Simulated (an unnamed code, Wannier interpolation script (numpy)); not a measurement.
**MnIr: Hall response under strain**

Aim: follow the Hall conductivities of MnIr as the cell is strained.

Program: the unnamed code. Level of theory: PBE, plane waves, spinors with spin–orbit coupling; Wannier interpolation. Results are calculated unless marked as measured.

### Step 1. The structure

Symmetry: R-3m, No. 166, trigonal system. The conventional cell has a = 2.649 Å, b = 2.649 Å, c = 12.720 Å, α = 90.00°, β = 90.00°, γ = 120.00°. Nearest to Mn lie 6 Ir at 2.61 Å and 6 Mn at 2.65 Å. Nearest to Ir lie 6 Mn at 2.61 Å and 6 Ir at 2.65 Å. Farther neighbours are not listed.

Structure file:

```cif
data_structure
_symmetry_space_group_name_H-M 'R-3m:H'
_symmetry_Int_Tables_number 166
_cell_length_a 2.6492
_cell_length_b 2.6492
_cell_length_c 12.7196
_cell_angle_alpha 90.000
_cell_angle_beta 90.000
_cell_angle_gamma 120.000
_cell_volume 77.31
loop_
_atom_site_label
_atom_site_type_symbol
_atom_site_symmetry_multiplicity
_atom_site_Wyckoff_symbol
_atom_site_fract_x
_atom_site_fract_y
_atom_site_fract_z
_atom_site_occupancy
Mn1 Mn 3 b 0.66667 0.33333 0.83333 1
Ir1 Ir 3 a 0.00000 0.00000 0.00000 1
```

The cell is taken from the Materials Project. The cell comes from a database of computed structures and need not be a phase that has been made.

### Step 2. Self-consistent run, the unnamed code

Without spin–orbit coupling the anomalous Hall conductivity of a collinear magnet vanishes, so the run uses two-component states. It also sets the energy scale for the windows of the Wannier step. With the coupling on, the direction of the moments lowers the symmetry and decides which components may be finite. A path through the zone is solved too, as a test for the model.

Starting order: parallel moments, majority spin along (0.00, 0.00, 1.00).

input.yaml

```yaml
crystal:
  lattice:
    - [1.3245967099, 0.764756267, 4.2398614195]
    - [-1.3245967099, 0.764756267, 4.2398614195]
    - [0.0, -1.5295125341, 4.2398614195]
  atoms:
    - { symbol: Mn, position: [0.5, 0.5, 0.5], spin: 3.5, spin_axis: [0.0, 0.0, 1.0] }
    - { symbol: Ir, position: [0.0, 0.0, 0.0] }
kpoints:
  mp_grid: { grid: [9, 9, 9] }
  band_path:
    path:
      - [0.0, 0.0, 0.0]
      - [0.5, 0.5, 0.5]
      - [0.8116437351, 0.1883562649, 0.5]
      - [0.5, -0.1883562649, 0.1883562649]
      - [0.5, 0.0, 0.0]
      - [0.0, 0.0, 0.0]
    npoints: 15
scf:
  occupations: { method: fermi_dirac, width: 0.05 }
  n_extra_bands: 22
  max_iter: 120
hamiltonian:
  xc: pbe
  pseudopotentials: { kind: nc_fr }
magnetization:
  noncollinear: true
  spin_orbit: true
basis:
  ecutwfc: 1040.0
output:
  write_bands: true
  eigenvalues: true
checkpoint:
  write: ck
```

Command:

```console
dft run input.yaml --threads 2 --pin off --max-ram 5120MiB --backend cpu --events-out ev --progress --plain --runs-dir out
```

Numbers of over 12 decimals in the logs are rounded to 6 here.

What it wrote:

```text
Warning: basis.ecutwfc = 1040 eV is below the records' recommended 1306.14654 eV, and the density's cutoff is lower with it unless basis.ecutrho_ratio is high enough to keep the records' density cutoff: compare with a run at a higher cutoff
[...]
k-point 0: bands = [... 28 lower, 21.2174, 21.3998, 21.9083, 21.9600, 22.4340, 22.5549, 23.4140, 23.4595, ... 18 higher]
  k-point 1: bands = [... 28 lower, 21.1766, 21.3567, 21.5171, 21.7660, 22.0000, 22.1399, 23.3197, 23.4879, ... 18 higher]
  k-point 2: bands = [... 28 lower, 21.0000, 21.2520, 21.4025, 21.6015, 22.0271, 22.2696, 23.0135, 23.1695, ... 18 higher]
  k-point 84: bands = [... 28 lower, 20.9609, 21.2379, 21.5935, 21.8209, 21.9519, 22.4197, 22.5492, 22.7327, ... 18 higher]
[key lines of the parts left out:]
SCF converged after 27 iterations
Magnetization: |M| = 1.4891 μB,  M = (-0.0000, -0.0000, +1.4891) μB
Free energy (F): -6102.499882 eV
Fermi energy:    22.625568 eV
```

It took 1.9 min on 2 threads of Arm Neoverse V2, shared host; peak memory 0.77 GiB; 3.8 min of CPU time.

Numbers from this step:

* Fermi energy: 22.63 eV
* magnetization: 1.489 μB

The run ends ferromagnetic, in the typed pattern.

The cutoff lies under the one recommended for these potentials, to save time; total energies need not be converged at it.

### Step 3. Overlaps and projections

Hall sums need up to millions of k-points, far too many to solve directly. Wannier functions carry the Hamiltonian from a coarse mesh to any point. States in the frozen window are kept exactly on the mesh, and the wide outer window gives the s and p orbitals states to project on.

Trial orbitals: Mn 4s, Mn 4p, Mn 3d, Ir 6s, Ir 6p and Ir 5d (36 spinor functions). The windows are counted from the Fermi energy of the run before: outer to 45.3 eV above it, frozen to 3.0 eV.

input.yaml, the sections that differ from step 2:

```yaml
kpoints:
  mp_grid: { grid: [9, 9, 9] }
checkpoint:
  read: ck
  post_process_only: true
output:
  wannier:
    kmesh: [6, 6, 6]
    projections:
      - { species: Mn, l: s, shell: 4 }
      - { species: Mn, l: p, shell: 4 }
      - { species: Mn, l: d, shell: 3 }
      - { species: Ir, l: s, shell: 6 }
      - { species: Ir, l: p, shell: 6 }
      - { species: Ir, l: d, shell: 5 }
    seedname: w
    disentanglement: { window: [12.37, 67.89], frozen_window: [12.37, 25.63] }
# crystal, scf, hamiltonian, magnetization, basis: as in step 2
```

What it wrote:

```text
[...]
Mn: the file doesn't list 4p, so it is added from the neutral free atom
Ir: the file doesn't list 6p, so it is added from the neutral free atom
[...]
Crystal: 2 atoms, lattice volume = 25.770 Å³
Basis set: ecut = 1040 eV, 1949 PW (Γ), FFT grids on a1−a3, a2−a3, a3
Bands: 54, of which v1, the nominal top of the filled ones, is band 32 counted from 1 (31 counted from 0)
[...]
--- Band table (eV; the first three rows and the last of 85) ---
  k-point 0: bands = [... 28 lower, 21.2174, 21.3998, 21.9083, 21.9600, 22.4340, 22.5549, 23.4140, 23.4595, ... 18 higher]
  k-point 1: bands = [... 28 lower, 21.1766, 21.3567, 21.5171, 21.7660, 22.0000, 22.1399, 23.3197, 23.4879, ... 18 higher]
  k-point 2: bands = [... 28 lower, 21.0000, 21.2520, 21.4025, 21.6015, 22.0271, 22.2696, 23.0135, 23.1695, ... 18 higher]
  k-point 84: bands = [... 28 lower, 20.9609, 21.2379, 21.5935, 21.8209, 21.9519, 22.4197, 22.5492, 22.7327, ... 18 higher]
[key lines of the parts left out:]
Magnetization: |M| = 1.4891 μB,  M = (-0.0000, -0.0000, +1.4891) μB
Free energy (F): -6102.499882 eV
Fermi energy:    22.625568 eV
```

Wall time 12 min (2 threads); peak memory 2.8 GiB; 24 min of CPU time.

The run warns that some states missed the solver's threshold; the test on the path below shows whether that reached the model.

The run wrote the overlaps, projections and energies for the next step.

### Step 4. Sums over the zone

Now the model is summed over the zone. Several meshes show the convergence; the finer ones use the symmetry of the state to skip equivalent points.

A script picks the subspace from the projections, lowers the spread by a short descent, and takes spin and orbital operators from the orthonormalised projections. Pairs of states closer than 0.02 eV are damped in the spin and orbital sums (the key broadening serves the optics alone). Meshes are rounded to multiples of the Wannier mesh, and the results are averaged over the point group, which imposes its zeros and equalities. The tops of the windows are set anew from the energies on the Wannier mesh. The key l_leaves_out drops the listed p shells from the orbital operator. Vectors are given as (σ_yz, σ_zx, σ_xy). The axis is that of the majority spin, which the programs print as a positive magnetization (up less down electrons); the magnetic moment of electrons points against their spin, so papers that count along it give the other sign.

berry.in

```
seed = w
model = projections
fermi_energy = 22.62557
temperature = 300
threads = 2
electrons = 16
moments = -0.000 -0.000 1.471  -0.000 -0.000 -0.054
meshes = 12 12 12  30 30 30  48 48 48
reduce_mesh = true
outer_window = 12.37 66.06
frozen_window = 12.37 25.63
subspace_iterations = 15
spread_steps = 150
start = atomic
l_leaves_out = 2 5  # p shells of the metals
broadening = 0.1
plane = -0.5 -0.5 -0.0  1 0 0  0 1 0
plane_points = 61
node_window = 0.2
node_mesh = 14
tight_binding_limit = true
bands_file = bands.tsv
path = 0 0 0  0.5 0.5 0.5  0.81164374 0.18835626 0.5  0.5 -0.18835626 0.18835626  0.5 -0 -0  0 0 0
check_window = 1.5
```

Command:

```console
python berry.py berry.in
```

What it wrote:

```text
Wannier interpolation of Berry-phase quantities

 bands 86, functions 36, k-points 216 (6 6 6), neighbours 8
 states in the outer window: 62 to 69; frozen: 20 to 24
 subspace: Omega_I = 26.9912 A^2 after 15 iterations; least singular value of the projections 5.55e-02; spread descent 70 steps; share on the trial orbitals 0.9904
 total spread 43.5525 A^2
   n      centre (A)                     spread (A^2)
   1    0.0000    0.0000    6.3598     1.4996
   2    0.0000    0.0000    6.3598     1.5249
   3    0.0000    0.0000    6.3598     1.9221
   4    0.0000    0.0000    6.3598     1.9841
   5    0.0000    0.0000    6.3598     1.7716
   6    0.0000    0.0000    6.3598     1.8283
[...]
sums are averaged over 12 operations of the point group (6 with time reversal)
 Fermi level of the model for 16 electrons at 300 K: 22.6630 eV (+37 meV from the typed one)

 bands on the path within 1.5 eV of the Fermi level: miss against the run's own, r.m.s. 2.3 meV, largest 12 meV (1274 levels)
 model ready after 35 s

 anomalous Hall conductivity at the Fermi level (S/cm)
   mesh            T = 0: yz          zx          xy    |  T: yz          zx          xy       seconds   points summed
   12   12   12          0.0         0.0      -771.1  |         0.0         0.0      -183.6       2.4      1728
   30   30   30          0.0         0.0       615.5  |         0.0         0.0       -98.4       5.6      4104
   48   48   48          0.0         0.0      -227.4  |         0.0         0.0      -227.1      18.2     14040
 mesh 12 12 12: spin Hall z:xy x:yz y:zx     -86.1     660.6      73.3; orbital    4264.9    4078.6    4427.1; Nernst   0.000   0.000   0.515
 mesh 30 30 30: spin Hall z:xy x:yz y:zx    -194.1     635.0      23.8; orbital    4306.2    4118.3    4550.8; Nernst   0.000   0.000  -1.688
 mesh 48 48 48: spin Hall z:xy x:yz y:zx     -27.4     727.2     100.2; orbital    4335.2    4077.5    4526.3; Nernst   0.000   0.000  -2.052
 without the off-diagonal position elements, mesh 30 30 30, at T:         0.0         0.0      -103.6
 largest part removed by the averaging on the shifted mesh 12 12 12 (noise of model and mesh): ahc 205, shc 384, ohc 111

 at the Fermi level, T = 300 K: states below 15.992, density of states 2.064 /eV a cell
 anomalous Nernst conductivity yz zx xy (A/(m K)):     0.000     0.000    -2.052
 plasma energies xx yy zz (eV):    7.218    7.218    5.755
 spin moment of the model (muB):    0.000    0.000    1.512
 orbital moment about the atoms (muB):   0.0000   0.0000   0.0424
 spin Hall conductivity ((hbar/e) S/cm); rows current, columns field
   x      -317.0        0.0        0.0
             0.0      317.0      727.2
             0.0     -100.2        0.0
   y         0.0      317.0     -727.2
           317.0        0.0        0.0
           100.2        0.0        0.0
   z         0.0      -27.4        0.0
            27.4        0.0        0.0
             0.0        0.0        0.0
 orbital (atom-centred) Hall conductivity ((hbar/e) S/cm); rows current, columns field
   x       285.9        0.0        0.0
             0.0     -285.9     4077.5
             0.0    -4526.3        0.0
   y         0.0     -285.9    -4077.5
          -285.9        0.0        0.0
          4526.3        0.0        0.0
   z         0.0     4335.2        0.0
         -4335.2        0.0        0.0
             0.0        0.0        0.0
[...]
curvature map on 61 x 61 points: largest |Omega| x y z (A^2)      101.6      219.9      176.0

 touching points of neighbouring bands within 0.2 eV: 40 found (11 s; the search isn't exhaustive)
    k (fractional)              lower band  E-EF (eV)  Chern number
   0.4737   0.4737   0.4737       20      -0.087 line or unresolved
   0.4766   0.1242   0.4765       14      -0.080 line or unresolved
   0.1241   0.4766   0.4765       14      -0.080 line or unresolved
   0.4769   0.4769   0.1244       14      -0.080 line or unresolved
  -0.4737  -0.4737  -0.4737       20      -0.087 line or unresolved
  -0.4812   0.4279  -0.4091       19       0.179 line or unresolved
   0.4279  -0.4812  -0.4091       19       0.179 line or unresolved
  -0.4091  -0.4812   0.4279       19       0.179 line or unresolved
  -0.4812  -0.4091   0.4279       19       0.179 line or unresolved
   0.4278  -0.4091  -0.4812       19       0.180 line or unresolved
  -0.4091   0.4278  -0.4812       19       0.180 line or unresolved
   0.2422   0.2776  -0.4224       17      -0.175       +1
   0.2776   0.2422  -0.4224       17      -0.175       +1
   0.2778  -0.4222   0.2425       17      -0.175       +1
  -0.4222   0.2778   0.2425       17      -0.175       +1
   0.2424  -0.4222   0.2777       17      -0.175       +1
  -0.4222   0.2424   0.2777       17      -0.175       +1
  -0.4769  -0.4769  -0.1244       14      -0.080 line or unresolved
  -0.1241  -0.4766  -0.4765       14      -0.080 line or unresolved
  -0.4766  -0.1241  -0.4765       14      -0.080 line or unresolved
  -0.3955   0.2347   0.3069       16      -0.005       +1
   0.2347  -0.3955   0.3069       16      -0.005       +1
   0.2347   0.3069  -0.3956       16      -0.005       +1
   0.3069   0.2347  -0.3956       16      -0.005       +1
  -0.3955   0.3070   0.2349       16      -0.006       +1
   0.3070  -0.3955   0.2350       16      -0.006       +1
   0.4916   0.4916  -0.4830       19      -0.173 line or unresolved
   0.1688   0.1877  -0.4814       16      -0.106 line or unresolved
  -0.4815   0.1876   0.1687       16      -0.106 line or unresolved
   0.1876  -0.4815   0.1687       16      -0.106 line or unresolved
   0.4312  -0.1781   0.4311       13       0.123       +1
  -0.1781   0.4312   0.4311       13       0.123       +1
   0.4309   0.4309  -0.1780       13       0.124       +1
  -0.2613  -0.4506  -0.2613       19      -0.136       +1
  -0.4506  -0.2613  -0.2613       19      -0.136       +1
  -0.2613  -0.2613  -0.4505       19      -0.136       +1
  -0.2145  -0.2145   0.4510       16      -0.155       -1
  -0.2145   0.4510  -0.2145       16      -0.155       -1
   0.4510  -0.2145  -0.2145       16      -0.155       -1
  -0.1688  -0.1877   0.4814       16      -0.106 line or unresolved

 done after 85 s
```

The job ended after 85 s (2 threads; peak memory 0.98 GiB; 1.9 min of CPU time).

Counting electrons on the dense mesh moves the Fermi energy by +37 meV from the typed one; the mesh and smearing of the self-consistent run and the miss of the model all enter. All sums of the script use the moved value.

The model follows the run's bands within 1.5 eV of the Fermi energy to 2.3 meV r.m.s. and 12 meV at worst, inside the 50 and 400 meV that were set as limits.

On the meshes from coarse to fine the Hall conductivity along the spin axis at 300 K reads -184, -98 and -227 S/cm. The last step changes it by about 57 %, so the sum is not converged.

On the meshes from coarse to fine the spin Hall component z:xy at 300 K reads -86, -194 and -27 (hbar/e) S/cm. The value is small, and the last step changes it by about 167.

T = 300 K, mesh [48, 48, 48]. The anomalous Hall conductivity, xy by shift of the Fermi energy, zero at the neutral filling:

```csv
shift of the Fermi energy (eV),"anomalous Hall conductivity, xy (S/cm)"
-1.50,177
-1.40,-600
-1.35,-458
-1.25,-476
-1.20,-701
-1.10,-547
-1.00,116
-0.95,337
-0.85,903
-0.75,870
-0.70,566
-0.60,451
-0.55,436
-0.45,464
-0.35,192
-0.30,25.6
-0.20,-125
-0.10,-465
-0.05,-406
0.00,-227
0.05,-142
0.10,-197
0.20,-41.3
0.30,41.1
0.35,-481
0.45,-1143
0.55,-652
0.60,-453
0.70,-662
0.75,-755
0.85,-410
0.95,-714
1.00,-915
1.10,-857
1.20,-732
1.25,-614
1.35,-446
1.40,-629
1.50,-672
```

T = 300 K, mesh [48, 48, 48]. Spin Hall conductivity, z:xy against shift of the Fermi energy, zero at the neutral filling:

```csv
shift of the Fermi energy (eV),"spin Hall conductivity, z:xy ((hbar/e) S/cm)"
-1.50,-180
-1.35,-67.9
-1.20,135
-1.05,122
-0.95,68.1
-0.80,102
-0.65,126
-0.50,-58.9
-0.35,-136
-0.20,47.4
-0.05,-42.9
0.00,-27.4
0.05,85.3
0.20,449
0.35,472
0.50,1163
0.65,853
0.80,873
0.95,1090
1.05,1085
1.20,1045
1.35,949
1.50,908
```

### Step 5. Self-consistent run, the unnamed code

The cell is changed (volume strain +0.030, counted from the unstrained cell), and the chain is run anew.

Starting order: parallel moments, majority spin along (0.00, 0.00, 1.00).

The cell differs from the one that the last finished run ended in (a 4.507 → 4.552 Å, b 4.507 → 4.552 Å, c 4.507 → 4.552 Å).

input.yaml, the sections that differ from step 3:

```yaml
crystal:
  lattice:
    - [1.33771238, 0.7723286, 4.28184298]
    - [-1.33771238, 0.7723286, 4.28184298]
    - [0.0, -1.54465721, 4.28184298]
  atoms:
    - { symbol: Mn, position: [0.5, 0.5, 0.5], spin: 3.5, spin_axis: [0.0, 0.0, 1.0] }
    - { symbol: Ir, position: [0.0, 0.0, 0.0] }
kpoints:
  mp_grid: { grid: [9, 9, 9] }
  band_path:
    path:
      - [0.0, 0.0, 0.0]
      - [0.5, 0.5, 0.5]
      - [0.8116437351, 0.1883562649, 0.5]
      - [0.4999999999, -0.1883562646, 0.1883562648]
      - [0.4999999996, -2.0e-10, -4.0e-10]
      - [0.0, 0.0, 0.0]
    npoints: 15
output:
  write_bands: true
  eigenvalues: true
checkpoint:
  write: ck
# scf, hamiltonian, magnetization, basis: as in step 3
```

Command:

```console
dft run input.yaml --threads 2 --pin off --max-ram 5120MiB --backend cpu --events-out ev --progress --plain --runs-dir out
```

What it wrote:

```text
[...]
Crystal: 2 atoms, lattice volume = 26.543 Å³
Basis set: ecut = 1040 eV, 1979 PW (Γ), FFT grids on a1−a3, a2−a3, a3
Bands: 54, of which v1, the nominal top of the filled ones, is band 32 counted from 1 (31 counted from 0)
Symmetry: 6 space group operations + 6 with time reversal
[...]
k-points: 85 of 729 (time reversal used)
[...]
k-point 0: bands = [... 28 lower, 20.5404, 20.7479, 21.0461, 21.1134, 21.6466, 21.7796, 22.6044, 22.7359, ... 18 higher]
  k-point 1: bands = [... 28 lower, 20.4716, 20.5561, 20.8066, 20.9686, 21.1477, 21.4558, 22.6118, 22.6765, ... 18 higher]
  k-point 2: bands = [... 28 lower, 20.2503, 20.5242, 20.7401, 20.7794, 21.3749, 21.4131, 22.2969, 22.3706, ... 18 higher]
  k-point 84: bands = [... 28 lower, 20.1266, 20.3834, 20.7759, 21.0032, 21.1808, 21.6950, 21.8171, 22.0727, ... 18 higher]
[key lines of the parts left out:]
SCF converged after 25 iterations
Magnetization: |M| = 1.7158 μB,  M = (+0.0000, -0.0000, +1.7158) μB
Free energy (F): -6102.507268 eV
Fermi energy:    21.841639 eV
```

It took 2 min on 2 threads; peak memory 0.79 GiB.

Read from the output:

```yaml
fermi_energy: 21.84 eV
magnetization: 1.716 μB
```

The run ends ferromagnetic, in the typed pattern.

### Step 6. Wannier functions

The Wannier step is made anew for this run.

Trial orbitals: Mn 4s, Mn 4p, Mn 3d, Ir 6s, Ir 6p and Ir 5d (36 spinor functions). The windows are counted from the Fermi energy of the run before: outer to 44.4 eV above it, frozen to 3.0 eV.

input.yaml, the sections that differ from step 5:

```yaml
kpoints:
  mp_grid: { grid: [9, 9, 9] }
checkpoint:
  read: ck
  post_process_only: true
output:
  wannier:
    kmesh: [6, 6, 6]
    projections:
      - { species: Mn, l: s, shell: 4 }
      - { species: Mn, l: p, shell: 4 }
      - { species: Mn, l: d, shell: 3 }
      - { species: Ir, l: s, shell: 6 }
      - { species: Ir, l: p, shell: 6 }
      - { species: Ir, l: d, shell: 5 }
    seedname: w
    disentanglement:
      window: [11.81, 66.22]
      frozen_window: [11.81, 24.84]
      conv_tol: 1.0e-07
      mix: 1.0
    minimise: true
    conv_tol: 1.0e-05
    max_iter: 1500
    write_tb: true
    ahc: { kmesh: [24, 24, 24], sigma_tolerance_s_per_cm: 10.0 }
# crystal, scf, hamiltonian, magnetization, basis: as in step 5
```

What it wrote:

```text
[...]
Mn: the file doesn't list 4p, so it is added from the neutral free atom
Ir: the file doesn't list 6p, so it is added from the neutral free atom
[...]
Crystal: 2 atoms, lattice volume = 26.543 Å³
Basis set: ecut = 1040 eV, 1979 PW (Γ), FFT grids on a1−a3, a2−a3, a3
Bands: 54, of which v1, the nominal top of the filled ones, is band 32 counted from 1 (31 counted from 0)
[...]
WARN: <dir> 3560 periodic images of 3502 elements of H(R) lie 4.88e-4 to 1.95e-3 Å beyond their element's nearest image, near the 9.77e-4 Å window within which an element is shared among its images; whether they share it moves the interpolated H(k) by 4.2e-2 eV (Frobenius norm, root mean square over the Brillouin zone); at the model's own mesh points H(k) does not change
[key lines of the parts left out:]
Magnetization: |M| = 1.7158 μB,  M = (-0.0000, -0.0000, +1.7158) μB
Free energy (F): -6102.507268 eV
Fermi energy:    21.841639 eV
```

Elapsed: 10 min, on 2 threads; peak memory 2.6 GiB.

Numbers from this step:

| Quantity | Value |
| --- | --- |
| gauge-invariant spread | 26.37 Å² |
| total spread | 33.14 Å² |
| line searches of the spread | 52 |
| subspace iterations | 237 |
| mean miss of frozen states between mesh points | 0.003617 eV |

The run warns that some states missed the solver's threshold; the test on the path below shows whether that reached the model.

(Part 1 of 2 ends here.)

[Logs and program files are shortened in this print: banners, set-up blocks, solver, clock and traceback lines can be left out without a mark of their own.]

[Logs are printed without paths, hosts, clocks, repeated set-up lines and the standing remarks that a program may print on its own settings, such as how far it seeks lower states.]

[Hosts, paths, dates, database ids (printed as entryN), source tags and the programs' standing remarks are cut or masked in the printed files.]

[Where a cell is said to come from a database of computed structures, the database is the Materials Project.]

[Lattice constants of own cells that a recipe calls measured were typed without a cited source.]
